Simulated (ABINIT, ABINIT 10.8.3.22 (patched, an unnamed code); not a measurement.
## A GW chain in ABINIT: MgO (Fm-3m)

How does a plane-wave GW calculation on MgO (Fm-3m) run from the first input to the gap?

Program: ABINIT 10.8.3.22 (patched build). Level of theory: PBE and many-body steps on it, plane waves. Results are calculated unless marked as measured.

**The experiments to reproduce.**

- Gap 7.83 eV: direct gap at Gamma, low temperature; bulk crystal (literature value) (quoted in “The Band-Gap Studies of Short-Period CdO/MgO Superlattices”, 2021, pmc:8035356).

**1. Starting point**

It takes space group Fm-3m (No. 225, cubic). Conventional cell: a = 4.194 Å, b = 4.194 Å, c = 4.194 Å, α = 90.00°, β = 90.00°, γ = 90.00°. Mg has 6 O at 2.10 Å nearest. Nearest to O lie 6 Mg at 2.10 Å. Farther neighbours and most contacts between anions are not listed.

The cell and positions are those that the Materials Project relaxed with its own functionals (PBE, PBE+U or r2SCAN), kept fixed.

**2. Ground state**

This step: ABINIT 10.8.3.22 (patched build); DFT, PBE, plane waves, norm-conserving pseudopotentials.

The ground-state density comes first.

The input, run.abi:

```
acell 3*1.0 Angstrom
rprim 
  -0.000000000000 2.097001392700 2.097001392700
  2.097001392700 -0.000000000000 2.097001392700
  2.097001392700 2.097001392700 -0.000000000000
ntypat 2
znucl 12 8
natom 2
typat 1 2
xred 
  0.000000000000 0.000000000000 0.000000000000
  0.500000000000 0.500000000000 0.500000000000
pp_dirpath "pseudos"
pseudos "Mg.upf, O.upf"
ecut 38
ngkpt 8 8 8
nshiftk 1
shiftk 0 0 0
kptopt 1
chksymbreak 0
nband 13
occopt 1
tolvrs 1e-10
nstep 60
prtwf 0
optforces 0
optstress 0
indata_prefix "in"
outdata_prefix "out"
tmpdata_prefix "tmp"
```

Launch:

```console
$ abinit run.abi > log
```

Numbers of over 12 decimals in the logs are rounded to 6 here.

The log of the run:

```text
.Version 10.8.3.22 of ABINIT. v10.8.2 released Aug 2026.

 Symmetries : space group Fm -3 m (#225); Bravais cF (face-center cubic)
================================================================================
 Values of the parameters that define the memory need of the present run
     intxc =       0    ionmov =       0      iscf =       7    lmnmax =       5
     lnmax =       5     mgfft =      32  mpssoang =       3    mqgrid =    3001
     natom =       2  nloc_mem =       1    nspden =       1   nspinor =       1
    nsppol =       1      nsym =      48    n1xccc =    2501    ntypat =       2
    occopt =       1   xclevel =       2
-    mband =          13        mffmem =           1         mkmem =          29
       mpw =        1410          nfft =       32768          nkpt =          29
================================================================================
  Rough estimation (10% accuracy) of disk space for files :
================================================================================

--------------------------------------------------------------------------------
------------- Echo of variables that govern the present computation ------------
--------------------------------------------------------------------------------
 -outvars: echo values of preprocessed input variables --------
            acell      1.8897261259E+00  1.8897261259E+00  1.8897261259E+00 Bohr

      chksymbreak           0
             ecut      3.80000000E+01 Hartree
-          fftalg         112

              ixc     -101130
              kpt      0.00000000E+00  0.00000000E+00  0.00000000E+00
                       1.25000000E-01  0.00000000E+00  0.00000000E+00
                       2.50000000E-01  0.00000000E+00  0.00000000E+00
                       3.75000000E-01  0.00000000E+00  0.00000000E+00
                       5.00000000E-01  0.00000000E+00  0.00000000E+00
                       1.25000000E-01  1.25000000E-01  0.00000000E+00
                       2.50000000E-01  1.25000000E-01  0.00000000E+00
                       3.75000000E-01  1.25000000E-01  0.00000000E+00
                       5.00000000E-01  1.25000000E-01  0.00000000E+00
   [... 18 further rows ...]
                      -3.75000000E-01  5.00000000E-01  1.25000000E-01
                      -2.50000000E-01  5.00000000E-01  2.50000000E-01
         kptrlatt        8    0    0      0    8    0      0    0    8
          kptrlen      4.48334925E+01
P           mkmem          29
            natom           2
            nband          13
            ngfft          32      32      32
             nkpt          29
            nstep          60
             nsym          48
           ntypat           2
              occ      2.000000  2.000000  2.000000  2.000000  2.000000  2.000000
                       2.000000  2.000000  0.000000  0.000000  0.000000  0.000000
                       0.000000
        optforces           0
        optstress           0
            prtwf           0
            rprim     -0.0000000000E+00  2.0970013927E+00  2.0970013927E+00
[...]
spgroup         225

           tolvrs      1.00000000E-10

             xred      0.0000000000E+00  0.0000000000E+00  0.0000000000E+00
[...]
znucl       12.00000    8.00000

================================================================================

 chkinp: Checking input parameters for consistency.

================================================================================
== DATASET  1 ==================================================================
-   mpi_nproc: 1, omp_nthreads: -1 (-1 if OMP is not activated)

--- !DatasetInfo
iteration_state: {dtset: 1, }
dimensions: {natom: 2, nkpt: 29, mband: 13, nsppol: 1, nspinor: 1, nspden: 1, mpw: 1410, }
cutoff_energies: {ecut:  38.0, pawecutdg:  -1.0, }
electrons: {nelect:   1.60000000E+01, charge:   0.00000000E+00, occopt:   1.00000000E+00, tsmear:   1.00000000E-02, }

 Real(R)+Recip(G) space primitive vectors, cartesian coordinates (Bohr,Bohr^-1):
 R(1)=  0.0000000  3.9627583  3.9627583  G(1)= -0.1261747  0.1261747  0.1261747
 R(2)=  3.9627583  0.0000000  3.9627583  G(2)=  0.1261747 -0.1261747  0.1261747
 R(3)=  3.9627583  3.9627583  0.0000000  G(3)=  0.1261747  0.1261747 -0.1261747
 Unit cell volume ucvol=  1.2445798E+02 bohr^3
 Angles (23,13,12)=  6.00000000E+01  6.00000000E+01  6.00000000E+01 degrees

 getcut: wavevector=  0.0000  0.0000  0.0000  ngfft=  32  32  32
         ecut(hartree)=     38.000   => boxcut(ratio)=   2.05769

--- Pseudopotential description ------------------------------------------------
- Mg Generated using ONCVPSP code by D. R. Hamann
- 12.00000  10.00000  171031                  znucl, zion, pspdat
12 -101130 1 -1 1510                          pspcod,pspxc,lmax,lloc,mmax
     nproj     2     2     0
  pspatm : epsatm=    9.22893308
         --- l  ekb(1:nproj) -->
[...]
pspatm: atomic psp has been read  and splines computed

- O Generated using ONCVPSP code by D. R. Hamann
-  8.00000   6.00000  171031                  znucl, zion, pspdat
12 -101130 2 -1 936                           pspcod,pspxc,lmax,lloc,mmax
     nproj     2     2     1
  pspatm : epsatm=    6.19545534
         --- l  ekb(1:nproj) -->
[...]
1   -4.717130   -1.149271
             2   -1.331955
 pspatm: atomic psp has been read  and splines computed

   2.46790215E+02                                ecore*ucvol(ha*bohr**3)
--------------------------------------------------------------------------------

_setup2: Arith. and geom. avg. npw (full set) are    1393.920    1393.901

================================================================================

--- !BeginCycle
iteration_state: {dtset: 1, }
solver: {iscf: 7, nstep: 60, nline: 4, wfoptalg: 0, }
tolerances: {tolvrs: 1.00E-10, }

     iter   Etot(hartree)      deltaE(h)  residm     vres2
 ETOT  1  -75.935065408622    -7.594E+01 9.238E-02 3.759E+02
 ETOT  2  -75.948061304470    -1.300E-02 1.782E-03 3.414E+02
 ETOT  3  -76.049589092534    -1.015E-01 3.706E-03 3.355E+00
 ETOT  4  -76.050443848705    -8.548E-04 6.433E-04 6.727E-03
 ETOT  5  -76.050444348283    -4.996E-07 3.028E-04 2.929E-04
 ETOT  6  -76.050444431524    -8.324E-08 1.825E-04 1.734E-05
 ETOT  7  -76.050444434782    -3.258E-09 9.311E-05 2.500E-07
 ETOT  8  -76.050444434798    -1.646E-11 6.468E-05 1.722E-08
 ETOT  9  -76.050444434803    -4.434E-12 3.138E-05 4.688E-11

 At SCF step    9       vres2   =  4.69E-11 < tolvrs=  1.00E-10 =>converged.

--- !ResultsGS
iteration_state: {dtset: 1, }
comment   : Summary of ground state results
lattice_vectors:
- [ -0.0000000,   3.9627583,   3.9627583, ]
- [  3.9627583,  -0.0000000,   3.9627583, ]
- [  3.9627583,   3.9627583,  -0.0000000, ]
lattice_lengths: [   5.60419,    5.60419,    5.60419, ]
lattice_angles: [ 60.000,  60.000,  60.000, ] # degrees, (23, 13, 12)
lattice_volume:   1.2445798E+02
convergence: {deltae: -4.434E-12, res2:  4.688E-11, residm:  3.138E-05, diffor:  0.000E+00, }
etotal    :  -7.60504444E+01
entropy   :   0.00000000E+00
fermie    :   1.77897150E-01
cartesian_stress_tensor: null
pressure_GPa: null
xred      :
- [  0.0000E+00,   0.0000E+00,   0.0000E+00, Mg]
- [  5.0000E-01,   5.0000E-01,   5.0000E-01,  O]
cartesian_forces: null
force_length_stats: {min: null, max: null, mean: null, }

 Integrated electronic density in atomic spheres:
 ------------------------------------------------
 Atom  Sphere_radius  Integrated_density
    1        2.00000          8.40527242
    2        2.00000          6.31969377
================================================================================

 ----iterations are completed or convergence reached----

 Mean square residual over all n,k,spin=   88.198E-09; max=  31.375E-06
 reduced coordinates (array xred) for    2 atoms
       0.000000000000      0.000000000000      0.000000000000
       0.500000000000      0.500000000000      0.500000000000
 rms dE/dt=  0.0000E+00; max dE/dt=  0.0000E+00; dE/dt below (all hartree)
    1       0.000000000000      0.000000000000      0.000000000000
    2       0.000000000000      0.000000000000      0.000000000000

 cartesian coordinates (angstrom) at end:
    1      0.000000     0.000000     0.000000
    2      2.097001     2.097001     2.097001
 length scales=  1.889726125908  1.889726125908  1.889726125908 bohr
              =  1.000000000000  1.000000000000  1.000000000000 angstroms
 prteigrs : about to open file out_EIG
 Fermi (or HOMO) energy (hartree) =   0.17790   Average Vxc (hartree)=  -0.42142
 Eigenvalues (hartree) for nkpt=  29  k points:
 kpt#   1, nband= 13, wtk=  0.00195, kpt=  0.0000  0.0000  0.0000 (reduced coord)
  -2.47971   -1.25783   -1.25783   -1.25783   -0.45613    0.17790    0.17790    0.17790
   0.35778    0.76721    0.76721    0.76721    0.90692
 prteigrs : prtvol=0 or 1, do not print more k-points.

--- !EnergyTerms
iteration_state     : {dtset: 1, }
comment             : Components of total free energy in Hartree
kinetic             :  4.53474650730918E+01
hartree             :  2.06541409295740E+01
xc                  : -1.22547802114031E+01
Ewald energy        : -4.75873828125848E+01
psp_core            :  1.98291994737388E+00
local_psp           : -6.34768462250480E+01
non_local_psp       : -2.07159611358062E+01
total_energy        : -7.60504444348025E+01
total_energy_eV     : -2.06943801769393E+03
band_energy         : -1.27012741502432E+01

== END DATASET(S) ==============================================================
================================================================================

 -outvars: echo values of variables after computation  --------
           etotal     -7.6050444435E+01
            nband          13
             nkpt          29
          spgroup         225
 [... the other variables as echoed above ...]

 Calculation completed.
```

It took 11 s on 1 MPI rank of Arm Neoverse V2, shared host; peak memory 0.07 GiB.

Numbers from this step:

| Quantity | Value |
| --- | --- |
| total energy | -2069.4380 eV |
| gap | 4.895 eV |
| k of the valence top | 0, 0, 0 |
| k of the conduction bottom | 0, 0, 0 |
| least direct gap | 4.895 eV |

The gap is direct, at Γ.

(Part 1 of 3 ends here.)

[Paths, hosts, dates, memory and timing lines, banners, echoed tables and standing remarks are left out of the program output.]

[Logs are printed without paths, hosts, clocks, repeated set-up lines and the standing remarks that a program may print on its own settings, such as how far it seeks lower states.]

[Runs of the session that timed out or met a known fault of the program may be left out.]

[Hosts, paths, dates, database ids (printed as entryN), source tags and the programs' standing remarks are cut or masked in the printed files.]

[G0W0 gaps are taken among the corrected bands and points alone; a level outside them can change the order at an edge.]

[Where the unnamed code stands beside ABINIT at settings called matched, ABINIT's density can come from a denser mesh and the files from another edition; pairs whose starting gaps differed by over 0.03 eV were left out, so agreement reads better than it is.]
